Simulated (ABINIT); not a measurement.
# AgBr (Bromargyrite): changed settings of a GW run in ABINIT

Aim: change inputs of a GW run on AgBr (Bromargyrite) and see what moves.

Method: PBE and many-body steps on it, plane waves, in ABINIT 10.8.3.

Most raw output is cut from this account.

### Step 1. The structure

The structure is cubic, space group Fm-3m (No. 225). Conventional cell: a = 5.774 Å, b = 5.774 Å, c = 5.774 Å, α = 90.00°, β = 90.00°, γ = 90.00°. Ag has 6 Br at 2.89 Å nearest. Br has 6 Ag at 2.89 Å nearest. Farther neighbours and most contacts between anions are not listed.

Coordinates:

```cif
data_structure
_symmetry_space_group_name_H-M 'Fm-3m'
_symmetry_Int_Tables_number 225
_cell_length_a 5.7745
_cell_length_b 5.7745
_cell_length_c 5.7745
_cell_angle_alpha 90.000
_cell_angle_beta 90.000
_cell_angle_gamma 90.000
_cell_volume 192.55
loop_
_atom_site_label
_atom_site_type_symbol
_atom_site_symmetry_multiplicity
_atom_site_Wyckoff_symbol
_atom_site_fract_x
_atom_site_fract_y
_atom_site_fract_z
_atom_site_occupancy
Ag1 Ag 4 a 0.00000 0.00000 0.00000 1
Br1 Br 4 b 0.50000 0.00000 0.00000 1
```

The cell and positions come from the Crystallography Open Database and are kept as given unless a step says otherwise.

### Step 2. Screening, 6×6×6 mesh, 139 bands, screening to 176.9 eV

This step: ABINIT 10.8.3; RPA screening on PBE, plane waves, norm-conserving pseudopotentials.

The RPA dielectric matrix is built and inverted for each q.

Contents of run.abi:

```
acell 3*1.0 Angstrom
rprim 
  0.000000000000 2.887250000000 2.887250000000
  2.887250000000 0.000000000000 2.887250000000
  2.887250000000 2.887250000000 0.000000000000
ntypat 2
znucl 47 35
natom 2
typat 1 2
xred 
  0.000000000000 0.000000000000 0.000000000000
  0.500000000000 0.500000000000 0.500000000000
pp_dirpath "pseudos"
pseudos "Ag.upf, Br.upf"
ecut 37
ngkpt 6 6 6
nshiftk 1
shiftk 0 0 0
kptopt 1
chksymbreak 0
istwfk *1
occopt 1
irdwfk 1
optdriver 3
nband 139
ecuteps 6.5
inclvkb 2
awtr 1
symchi 1
indata_prefix "in"
outdata_prefix "out"
tmpdata_prefix "tmp"
```

Started as:

```sh
$ OMP_NUM_THREADS=1 mpirun -n 8 abinit run.abi > log
```

Elapsed: 2 min, on 8 MPI ranks of Arm Neoverse V2, shared host; peak memory 2.7 GiB.

Numbers from this step:

```
ε∞ with local fields, on this mesh, along the program's q direction : 5.962
the same without local fields                                       : 6.495
plasma frequency                                                    : 27.29 eV
plane waves in the screening matrix                                 : 259
```

Local fields lower ε∞ by 8 %.

### Step 3. Base

The self-energy is evaluated for the states that the input lists, and the levels follow from it, in one-shot runs by the linearised quasiparticle equation.

This step: G0W0 on PBE, plane waves, norm-conserving pseudopotentials.

run.abi: that of step 2 with these lines changed.

```diff
@@ -23,8 +23,17 @@
 irdwfk 1
-optdriver 3
+optdriver 4
 nband 139
+gwcalctyp 0
+ecutsigx 37
+symsigma 1
+nkptgw 2
+kptgw 
+  0.5000000000 0.0000000000 0.0000000000
+  0.0000000000 0.0000000000 0.0000000000
+bdgw 
+  12 15
+  11 17
 ecuteps 6.5
-inclvkb 2
-awtr 1
-symchi 1
+irdscr 1
+ppmodel 1
 indata_prefix "in"
```

Elapsed: 15 s, on 8 MPI ranks; peak memory 2.6 GiB; 1.9 min of CPU time.

Numbers from this step:

- G0W0 gap on the points computed: 1.648 eV
- starting gap on the mesh: 0.6764 eV
- k of the valence top: 0.5, 0, 0
- k of the conduction bottom: 0, 0, 0
- Z at the valence top: 0.797
- Z at the conduction bottom: 0.827
- least direct G0W0 gap on the computed points: 3.715 eV

The gap on the mesh goes from 0.68 eV to 1.65 eV, a correction of +0.97 eV.

### Step 4. Exchange cutoff

run.abi: that of step 3 with these lines changed.

```diff
@@ -26,3 +26,3 @@
 gwcalctyp 0
-ecutsigx 37
+ecutsigx 74
 symsigma 1
```

Run time: 15 s. Hardware: 8 MPI ranks; peak memory 3.1 GiB.

Numbers from this step:

```
G0W0 gap on the points computed              : 1.652 eV
starting gap on the mesh                     : 0.6764 eV
k of the valence top                         : 0.5, 0, 0
k of the conduction bottom                   : 0, 0, 0
Z at the valence top                         : 0.797
Z at the conduction bottom                   : 0.827
least direct G0W0 gap on the computed points : 3.714 eV
```

### Step 5. Contour deformation on a plasmon-pole file

run.abi: that of step 4 with these lines changed.

```diff
@@ -25,4 +25,4 @@
 nband 139
-gwcalctyp 0
-ecutsigx 74
+gwcalctyp 2
+ecutsigx 37
 symsigma 1
@@ -37,3 +37,2 @@
 irdscr 1
-ppmodel 1
 indata_prefix "in"
```

Run time: 3.9 s. Hardware: 8 MPI ranks; peak memory 1.3 GiB.

The run stopped with an error after 3.9 s.

The fault put into this input: contour deformation on a plasmon-pole file.

### Step 6. Side by side

Times are wall times on 8 MPI ranks of Arm Neoverse V2, shared host, good to a factor of about two. A run's time includes the screening step that it read.

```csv
run,mesh,bands,screening cutoff (eV),DFT gap (eV),gap on the mesh (eV),direct (eV),ε∞ used,time
base,6×6×6,139,176.9,0.676,1.648,3.715,5.96,2.3 min
exchange cutoff,6×6×6,139,176.9,0.676,1.652,3.714,5.96,2.3 min
```

### Step 7. Summary of results

```yaml
base: 1.648 eV
exchange_cutoff: 1.652 eV
known_limits: not at the basis limit; d shell near the gap, gap tends to lie low; no spin-orbit coupling
```

In words: Exchange cutoff: +0.004 eV against base (keys changed: ecutsigx). Bands and cutoff are finite, so the gap is not at the basis limit. The miss can reach some tenths of an eV and take either sign; the mesh is an error of its own. In the G0W0 runs levels were corrected at 2 k points alone, so a gap called «on the mesh» is the least over those, and an edge elsewhere would be missed. A d shell, filled or nearly so, lies near the gap. One-shot GW converges very slowly in bands there, not always from below, and on a semilocal start the gap tends to come out low; starts rich in exact exchange can overshoot instead. The many-body steps are scalar-relativistic: spin-orbit coupling is not in them.

[Paths, hosts, dates, memory and timing lines, banners, echoed tables and standing remarks are left out of the program output.]

[Logs are printed without paths, hosts, clocks, repeated set-up lines and the standing remarks that a program may print on its own settings, such as how far it seeks lower states.]

[Runs of the session that timed out or met a known fault of the program may be left out.]

[Hosts, paths, dates, database ids (printed as entryN), source tags and the programs' standing remarks are cut or masked in the printed files.]

[G0W0 gaps are taken among the corrected bands and points alone; a level outside them can change the order at an edge.]

[Where the unnamed code stands beside ABINIT at settings called matched, ABINIT's density can come from a denser mesh and the files from another edition; pairs whose starting gaps differed by over 0.03 eV were left out, so agreement reads better than it is.]
